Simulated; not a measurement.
**Collinear magnetic orders of GdTe**

Aim: find out whether GdTe carries moments, and which collinear order costs least.

Method: PBE with U = 6 eV on Gd f; plane-wave spin-polarised DFT, collinear, PAW, self-consistent single point; PAW set soft_1.

In doubt: couplings from runs with rigid moments are approximate, which bears on exchange couplings and what follows from them.

## Step 1: The starting structure

Symmetry: Fm-3m, No. 225, cubic system. Conventional cell: a = 6.226 Å, b = 6.226 Å, c = 6.226 Å, α = 90.00°, β = 90.00°, γ = 90.00°. Nearest to Gd lie 6 Te at 3.11 Å. Nearest to Te lie 6 Gd at 3.11 Å. Farther neighbours and most contacts between anions are not listed.

## Step 2: Run 1 (ferro +)

The first start has every moment pointing the same way.

The input, input.yaml:

```yaml
crystal:
  lattice:
    - [0.0, 3.1129287316, 3.1129287316]
    - [3.1129287316, 0.0, 3.1129287316]
    - [3.1129287316, 3.1129287316, 0.0]
  atoms:
    - { symbol: Gd, position: [0.0, 0.0, 0.0], spin: 7.0 }
    - { symbol: Te, position: [0.5, 0.5, 0.5] }
magnetization:
  spin_polarized: true
kpoints:
  mp_grid: { grid: [6, 6, 6] }
hamiltonian:
  xc: pbe
  hubbard:
    sites: [{ species: Gd, l: f, u_eff: 6.0 }]
    projectors: ortho-atomic
  pseudopotentials: { kind: paw, paw: { folder: soft_1 } }
scf:
  occupations: { method: fermi_dirac, width: 0.05 }
  lower_state_search: "off"
checkpoint:
  write: ground.run
  compress: false
  write_wavefunctions: false
  write_every: 100000
```

Run with:

```bash
$ dft run input.yaml --threads 4 --pin off --max-ram 8192MiB --backend cpu --events-out ev --progress --plain --runs-dir out
```

Numbers of over 12 decimals in the logs are rounded to 6 here.

Output:

```text
Engine: dft, x86_64-unknown-linux-gnu
Pseudopotentials: kind: paw
Pseudopotential: Gd, paw, valence charge 18, recommended cutoff 420 eV (normal), soft_1/Gd.paw
Pseudopotential: Te, paw, valence charge 16, recommended cutoff 420 eV (normal), soft_1/Te.paw
Functional definition: PBE
  parameter kappa = 0.804
  parameter beta = 0.066725
  exchange = pbe_x(kappa = kappa, mu = beta*pi^2/3)
  correlation = pbe_c(beta = beta)
Crystal: 2 atoms, lattice volume = 60.331 Å³
Basis set: ecut = 420 eV, 1243 PW (Γ)
Bands: 25, of which v1, the nominal top of the filled ones, is band 17 counted from 1 (16 counted from 0)
Symmetry: 48 space group operations
Space group: Fm-3m (ITA 225), of the structure as read, at distance tolerance 3.9e-5 Å
Magnetic group: BNS 225.116 (UNI 1618), of the structure as read, at distance tolerance 3.9e-5 Å
k-points: 16 of 216
Non-local potential: Gd, projectors of the file, l = 0: 3, l = 1: 2, l = 2: 2, l = 3: 3
Non-local potential: Te, projectors of the file, l = 0: 2, l = 1: 2, l = 2: 2, l = 3: 1
PAW form: soft (Blöchl's): semilocal exchange-correlation on the pseudo side does not see the compensation charge
PAW one-centre angular grid: Gd, 590 points (default); XC on 64 Gauss nodes
PAW one-centre angular grid: Te, 590 points (default); XC on 64 Gauss nodes
Initial density: superposition of atomic densities (chi_scale 0.1, normalization cell, long waves kept (reshape's long-wave potential 0.00 eV rms))
Starting moments: Σ|m| = 7 μB on 1 of 2 sites
Initial wavefunctions: pseudopotential atomic-orbital guess
Functional: x = pbe(κ = 0.804, μ = 0.219515), c = pbe(β = 0.066725)
SCF iter   1: F=—  HF=-16312.512030 eV  |F-HF|=—  |Δ(HF+E_count)|=         —  Δρ=2.06e-1 (↑1.80e-1 ↓2.06e-1)  dr2=1.38e0  dr2_m=2.04e1  M=7.640 μB ∫|m|=7.842 μB  β_m=1.00  ethr=3.10e-3  ⟨swp⟩=7.0  Hψ=8817  notcnv=0
automatic band count: the SCF goes on with 29 bands, as 25 were too few: the levels above may hold too much charge
preconditioner: auto → none  [insulator: Δε(μ)=0.162 eV  Ē_g=9.864 eV  σ=0.050 eV  W_gap=0.66  n_scr=14 (ndim 8)  ℏωp=19.1 eV  f_vac=0.000  D(μ)=1.10/eV (n_scr^D=8)  ε∞_Penn≈4.8]
SCF iter   2: F=—  HF=-16309.096594 eV  |F-HF|=—  |Δ(HF+E_count)|=    3.42e0  Δρ=2.50e-2 (↑1.01e-2 ↓2.50e-2)  dr2=1.99e-1  dr2_m=1.10e-1  M=7.392 μB ∫|m|=7.562 μB  β_m=0.30  ethr=3.10e-3  ⟨swp⟩=3.0  Hψ=2192  notcnv=0  defer=69
preconditioner: auto → Kerker (q_TF=auto, 2.480 Å⁻¹)  [metal: Δε(μ)=0.048 eV  Ē_g=10.159 eV  σ=0.050 eV  W_gap=0.23  n_scr=14 (ndim 8)  ℏωp=19.1 eV  f_vac=0.000  D(μ)=1.16/eV (n_scr^D=8)]
spin=Collinear: Kerker preconditioning applied to the charge; magnetization (m = ρ↑ − ρ↓) channel mixes plain (no charge-response kernel on spin).
SCF iter   3: F=—  HF=-16312.462758 eV  |F-HF|=—  |Δ(HF+E_count)|=    3.37e0  Δρ=1.47e-2 (↑7.71e-3 ↓1.47e-2)  dr2=4.52e-2  dr2_m=5.42e-2  M=7.363 μB ∫|m|=7.512 μB  β_m=0.30  ethr=5.84e-4  ⟨swp⟩=2.9  Hψ=1826  notcnv=0  defer=69
SCF iter   4: F=—  HF=-16313.920601 eV  |F-HF|=—  |Δ(HF+E_count)|=    1.46e0  Δρ=9.34e-3 (↑5.69e-3 ↓9.34e-3)  dr2=1.71e-2  dr2_m=2.76e-2  M=7.352 μB ∫|m|=7.490 μB  β_m=0.30  ethr=1.33e-4  ⟨swp⟩=2.4  Hψ=1898  notcnv=0  defer=69
SCF iter   5: F=—  HF=-16314.599535 eV  |F-HF|=—  |Δ(HF+E_count)|=   6.79e-1  Δρ=5.93e-3 (↑5.90e-3 ↓5.93e-3)  dr2=1.30e-3  dr2_m=1.90e-2  M=7.347 μB ∫|m|=7.476 μB  β_m=0.30  ethr=5.02e-5  ⟨swp⟩=2.5  Hψ=1871  notcnv=0  defer=70
SCF iter   6: F=—  HF=-16314.906690 eV  |F-HF|=—  |Δ(HF+E_count)|=   3.07e-1  Δρ=4.79e-3 (↑4.79e-3 ↓3.47e-3)  dr2=5.29e-4  dr2_m=9.38e-3  M=7.336 μB ∫|m|=7.458 μB  β_m=0.30  ethr=3.82e-6  ⟨swp⟩=2.1  Hψ=1701  notcnv=0  defer=70
Mixer restart at iter 6: flushing history
spin-set hold released at iteration 6 (site moments contracting): the magnetisation degrees of freedom join the quasi-Newton model from the next iteration; the mixer history was flushed
SCF iter   7: F=—  HF=-16315.058938 eV  |F-HF|=—  |Δ(HF+E_count)|=   1.52e-1  Δρ=3.29e-3 (↑3.29e-3 ↓2.22e-3)  dr2=3.61e-4  dr2_m=4.15e-3  M=7.328 μB ∫|m|=7.444 μB  β_m=0.65  ethr=1.55e-6  ⟨swp⟩=2.2  Hψ=1690  notcnv=0  defer=70
SCF iter   8: F=—  HF=-16315.210824 eV  |F-HF|=—  |Δ(HF+E_count)|=   1.52e-1  Δρ=5.95e-4 (↑5.95e-4 ↓3.75e-4)  dr2=7.80e-5  dr2_m=1.26e-4  M=7.306 μB ∫|m|=7.405 μB  β_m=0.75  ethr=1.06e-6  ⟨swp⟩=3.0  Hψ=2209  notcnv=0  defer=70
SCF iter   9: F=—  HF=-16315.210905 eV  |F-HF|=—  |Δ(HF+E_count)|=   8.12e-5  Δρ=1.47e-4 (↑1.32e-4 ↓1.47e-4)  dr2=7.68e-6  dr2_m=8.97e-6  M=7.304 μB ∫|m|=7.401 μB  β_m=0.85  ethr=2.29e-7  ⟨swp⟩=2.2  Hψ=1524  notcnv=0  defer=70
SCF iter  10: F=—  HF=-16315.210931 eV  |F-HF|=—  |Δ(HF+E_count)|=   2.54e-5  Δρ=1.18e-4 (↑1.18e-4 ↓4.07e-5)  dr2=1.23e-5  dr2_m=2.12e-6  M=7.303 μB ∫|m|=7.398 μB  β_m=0.72  ethr=2.26e-8  ⟨swp⟩=2.4  Hψ=1583  notcnv=0  defer=70
SCF iter  11: F=—  HF=-16315.210926 eV  |F-HF|=—  |Δ(HF+E_count)|=   4.73e-6  Δρ=4.15e-5 (↑4.15e-5 ↓2.13e-5)  dr2=1.96e-6  dr2_m=3.19e-7  M=7.302 μB ∫|m|=7.397 μB  β_m=0.86  ethr=2.26e-8  ⟨swp⟩=2.1  Hψ=1402  notcnv=0  defer=70
SCF iter  12: F=—  HF=-16315.210926 eV  |F-HF|=—  |Δ(HF+E_count)|=   8.48e-8  Δρ=7.13e-6 (↑7.13e-6 ↓4.63e-6)  dr2=6.57e-8  dr2_m=1.12e-8  M=7.302 μB ∫|m|=7.396 μB  β_m=0.93  ethr=2.94e-10  ⟨swp⟩=2.1  Hψ=2773  notcnv=0
SCF iter  13: F=-16315.210926 eV  HF=-16315.210926 eV  |F-HF|=1.53e-10  |Δ(HF+E_count)|=   8.77e-9  Δρ=8.71e-7 (↑8.71e-7 ↓8.16e-7)  dr2=2.36e-9  dr2_m=8.09e-11  M=7.302 μB ∫|m|=7.396 μB  ethr=1.93e-10  ⟨swp⟩=3.0  Hψ=1912  notcnv=0
SCF 1 converged in 13 iterations: F = -16315.210926 eV  dr2 = 2.36e-9
  greatest PAW one-centre occupation: 0.998 electrons in one spin orbital (limit 2), on the Te atom at site 1 (counted from 0), in its partial waves of l = 2
SCF converged after 13 iterations
Magnetization: 7.3015 μB (20.6508 up, 13.3492 down)
Absolute magnetization: 7.3969 μB (∫|ρ↑−ρ↓|, with the PAW one-centre terms)
Spin contamination: 0.0114 ħ² per cell (⟨S²⟩ above its minimum at these occupations)
Per-site moments (μB) at R_I (Å): [(7.159893, 1.284083101785), (-0.045425, 1.284083101785)]
Free energy (F): -16315.210926 eV
Harris-Foulkes:  -16315.210926 eV  (|F-HF|=1.53e-10)
Internal energy: -16315.202286 eV  (E = F + TS)
E sigma→0 (E₀):  -16315.206606 eV
Entropy (-TS):   -0.008640 eV (-4.320 meV/atom)
Fermi energy:    12.994046 eV
--- Per-component energies (eV) ---
  E_band       = -280.913584
  E_kinetic    = 531.259937
  E_local      = -3714.930482  (includes V_loc(G=0)·N_el)
  E_nonlocal   = 514.026377
  E_hartree    = 1675.702102
  E_xc         = -339.482527
  E_vxc        = -320.273782  (∫ρ·V_xc dr)
  E_hubbard    = 0.113180  (on-site DFT+U / exact-exchange correction)
  E_vhub       = -20.845242  (the Hubbard potential's part of the band-sum identity)
  E_paw        = -11180.785373  (= ΣΔE_a)
  E_vpaw       = -621.557216  (= ΣTr[D̂ρ^β])
  E_aug_tail   = 0.000089  (compensation charges beyond the density's cutoff)
  E_ewald      = -3801.105589
  E_smearing   = -0.008640  (= −TS)
  E_closure    = 0.000000  (closes the sum)
  Σ components = -16315.210926   (vs F -16315.210926, Δ=0.00e0)
Occupation matrices written to <dir>
```

It took 8 s on 4 threads of Intel Xeon Platinum 8259CL at 2.50GHz (Skylake/Cascade Lake), shared host; peak memory 0.39 GiB.

Reading the cycles: dr2 is the Hartree energy of the density residual (eV), the measure of convergence; HF is the Harris–Foulkes estimate of the energy, which meets the free energy F at convergence.

Site moment by atom:

```
atom  site moment (μB)
 Gd1              7.16
 Te2             -0.05
```

The run ends ferromagnetic, with moments up to 7.16 μB.

## Step 3: Order 2, typed as antiferro q=(0,0,1/2) +−

Wavevectors q are in fractions of the reciprocal vectors of the first cell as typed.

Opposed moments come next; the k mesh has the same density, so that energies compare.

The cell is doubled to 4 atoms to hold this order.

input.yaml, the sections that differ from step 2:

```yaml
crystal:
  lattice:
    - [0.0, 3.1129287316, 3.1129287316]
    - [3.1129287316, 0.0, 3.1129287316]
    - [6.2258574632, 6.2258574632, 0.0]
  atoms:
    - { symbol: Gd, position: [0.0, 0.0, 0.0], spin: 7.0 }
    - { symbol: Gd, position: [0.0, 0.0, 0.5], spin: -7.0 }
    - { symbol: Te, position: [0.5, 0.5, 0.25] }
    - { symbol: Te, position: [0.5, 0.5, 0.75] }
kpoints:
  mp_grid: { grid: [6, 6, 3] }
# magnetization, hamiltonian, scf, checkpoint: as in step 2
```

Output:

```text
[...]
Crystal: 4 atoms, lattice volume = 120.661 Å³
Basis set: ecut = 420 eV, 2413 PW (Γ)
Bands: 50, of which v1, the nominal top of the filled ones, is band 34 counted from 1 (33 counted from 0)
Symmetry: 12 space group operations
[...]
k-points: 16 of 108
[...]
Starting moments: Σ|m| = 14 μB on 2 of 4 sites
Starting magnetic order: antiferromagnet; a translation exchanges its spin sublattices: spin-degenerate at every k-point
[...]
SCF iter   1: F=—  HF=-32625.264405 eV  |F-HF|=—  |Δ(HF+E_count)|=         —  Δρ=1.93e-1 (↑1.93e-1 ↓1.93e-1)  dr2=2.90e0  dr2_m=4.05e1  M=0.000 μB ∫|m|=15.780 μB  β_m=1.00  ethr=3.10e-3  ⟨swp⟩=6.7  Hψ=3283  notcnv=0
[...]
SCF iter  14: F=-32630.477422 eV  HF=-32630.477422 eV  |F-HF|=1.52e-8  |Δ(HF+E_count)|=   1.26e-7  Δρ=2.80e-6 (↑2.80e-6 ↓2.80e-6)  dr2=4.13e-8  dr2_m=1.92e-9  M=0.000 μB ∫|m|=15.043 μB  ethr=1.47e-10  ⟨swp⟩=3.0  Hψ=1760  notcnv=0
SCF 1 converged in 14 iterations: F = -32630.477422 eV  dr2 = 4.13e-8
[...]
SCF converged after 14 iterations
Magnetization: 0.0000 μB (34.0000 up, 34.0000 down)
Absolute magnetization: 15.0469 μB (∫|ρ↑−ρ↓|, with the PAW one-centre terms)
[...]
Per-site moments (μB) at R_I (Å): [(7.216490, 1.284083), (-7.216490, 1.284083101785), (-1.8520669693253632e-16, 1.284083101785), (1.674913387378325e-16, 1.284083)]
Free energy (F): -32630.477422 eV
[...]
Internal energy: -32630.462165 eV  (E = F + TS)
E sigma→0 (E₀):  -32630.469794 eV
Entropy (-TS):   -0.015257 eV (-3.814 meV/atom)
Fermi energy:    12.925728 eV
[...]
Occupation matrices written to <dir>
```

Wall time 3.5 s (4 threads); peak memory 0.6 GiB.

Site moment by atom:

| atom | site moment (μB) |
| --- | --- |
| Gd1 | 7.22 |
| Gd2 | -7.22 |
| Te3 | 0.00 |
| Te4 | 0.00 |

The run ends antiferromagnetic, with moments up to 7.22 μB, 13.9 meV an atom below the first run in free energy.

## Step 4: Start 3: antiferro q=(0,1/2,1/2) +−

A self-consistent run from these starting moments shows which magnetic state they lead to.

This order needs a doubled cell of 4 atoms.

This run holds the same structure in another cell (b 4.402 → 8.805 Å, c 8.805 → 7.625 Å, α 60.0 → 30.0°, β 60.0 → 54.7°).

input.yaml, the sections that differ from step 3:

```yaml
crystal:
  lattice:
    - [0.0, 3.1129287316, 3.1129287316]
    - [6.2258574632, 0.0, 6.2258574632]
    - [6.2258574632, 3.1129287316, 3.1129287316]
  atoms:
    - { symbol: Gd, position: [0.0, 0.0, 0.0], spin: 7.0 }
    - { symbol: Gd, position: [0.0, 0.5, 0.0], spin: -7.0 }
    - { symbol: Te, position: [0.5, 0.0, 0.5] }
    - { symbol: Te, position: [0.5, 0.5, 0.5] }
kpoints:
  mp_grid: { grid: [6, 3, 6] }
# magnetization, hamiltonian, scf, checkpoint: as in step 3
```

Output:

```text
[...]
Crystal: 4 atoms, lattice volume = 120.661 Å³
Basis set: ecut = 420 eV, 2405 PW (Γ)
Bands: 50, of which v1, the nominal top of the filled ones, is band 34 counted from 1 (33 counted from 0)
Symmetry: 16 space group operations
[...]
k-points: 20 of 108
[...]
Starting moments: Σ|m| = 14 μB on 2 of 4 sites
[...]
Per-site moments (μB) at R_I (Å): [(7.141452, 1.284083), (-7.141452, 1.284083101785), (0.013252, 1.284083101785), (-0.013252, 1.284083)]
Free energy (F): -32630.419766 eV
[...]
Internal energy: -32630.404798 eV  (E = F + TS)
E sigma→0 (E₀):  -32630.412282 eV
Entropy (-TS):   -0.014969 eV (-3.742 meV/atom)
Fermi energy:    13.016236 eV
[...]
Occupation matrices written to <dir>
[key lines of the parts left out:]
SCF converged after 13 iterations
Magnetization: 0.0000 μB (34.0000 up, 34.0000 down)
```

It took 3.7 s on 4 threads; peak memory 0.67 GiB.

Site moment by atom:

```
atom  site moment (μB)
 Gd1              7.14
 Gd2             -7.14
 Te3              0.01
 Te4             -0.01
```

The run ends antiferromagnetic, with moments up to 7.14 μB, 0.521 meV an atom above the first run in free energy.

## Step 5: Energies of the orders

Lowest of the starts tried; no proof of the ground state. Ranking, by row:

```
               typed order        final state  order kept  energy over the lowest (meV an atom)  energy (meV a magnetic atom)  largest moment (μB)  net moment (μB a cell)  atoms
  antiferro q=(0,0,1/2) +-  antiferromagnetic         yes                                     0                             0                7.216                       0      4
                   ferro +      ferromagnetic         yes                                 13.89                         27.79                 7.16                   7.301      2
antiferro q=(0,1/2,1/2) +-  antiferromagnetic         yes                                 14.41                         28.83                7.141                       0      4
```

## Step 6: Against a Heisenberg model

Couplings from a run on the lowest state (rigid moments), the nearest shells, then any above a tenth of the largest J:

| pair | distance (Å) | mean J (meV) | range within the shell (meV) |
| --- | --- | --- | --- |
| Gd–Gd | 4.40 | -0.366 | 0.33 |
| Gd–Gd | 6.23 | -2.04 | 0 |
| Gd–Gd | 7.63 | 0.250 | 0.12 |
| Gd–Gd | 8.80 | -0.0364 | 0.11 |
| Gd–Gd | 9.84 | 0.143 | 0.012 |

With E = −Σ J e·e over ordered pairs, summed pair by pair out to 10.78 Å, the orders cost (meV a magnetic atom):

| typed order | self-consistent | from the couplings |
| --- | --- | --- |
| antiferro q=(0,0,1/2) +- | 0.0 | 0.0 |
| ferro + | 27.8 | 21.3 |
| antiferro q=(0,1/2,1/2) +- | 28.8 | 28.0 |

## Step 7: Summary of results

* lowest state found: antiferromagnetic (typed antiferro q=(0,0,1/2) +−)
* largest site moment in that state: 7.22 μB
* net moment a cell in that state: 0 μB
* next state: ferromagnetic, 27.8 meV a magnetic atom higher

Of the runs that finished, the antiferromagnetic state from the start «antiferro q=(0,0,1/2) +−» lies lowest, with moments up to 7.22 μB, 28 meV a magnetic atom below the next, a ferromagnetic state. The moments on Gd change by no more than 2 % between the orders, so they keep their size. The couplings rank the orders as the self-consistent runs do; the largest miss is 6.48 meV, on an order at 27.8 meV.

To bear in mind: Only free energies at a smearing of 0.05 eV are compared; with states at the Fermi level the differences shift at zero width. Only 3 distinct collinear end states were compared; further patterns, canted and longer-period orders are not in the ranking. The cell is a computed entry of a database, at its computed volume; whether it is the phase that this substance takes at low temperature was not checked, so the results belong to this structure alone. The program's own search for lower states was off in the run that this rests on. The 4f shell is half filled, so it carries no orbital moment to first order.

[Logs and program files are shortened in this print: banners, set-up blocks, solver, clock and traceback lines can be left out without a mark of their own.]

[Logs are printed without paths, hosts, clocks, repeated set-up lines and the standing remarks that a program may print on its own settings, such as how far it seeks lower states.]

[Hosts, paths, dates, database ids (printed as entryN), source tags and the programs' standing remarks are cut or masked in the printed files.]

[Where a cell is said to come from a database of computed structures, the database is the Materials Project.]
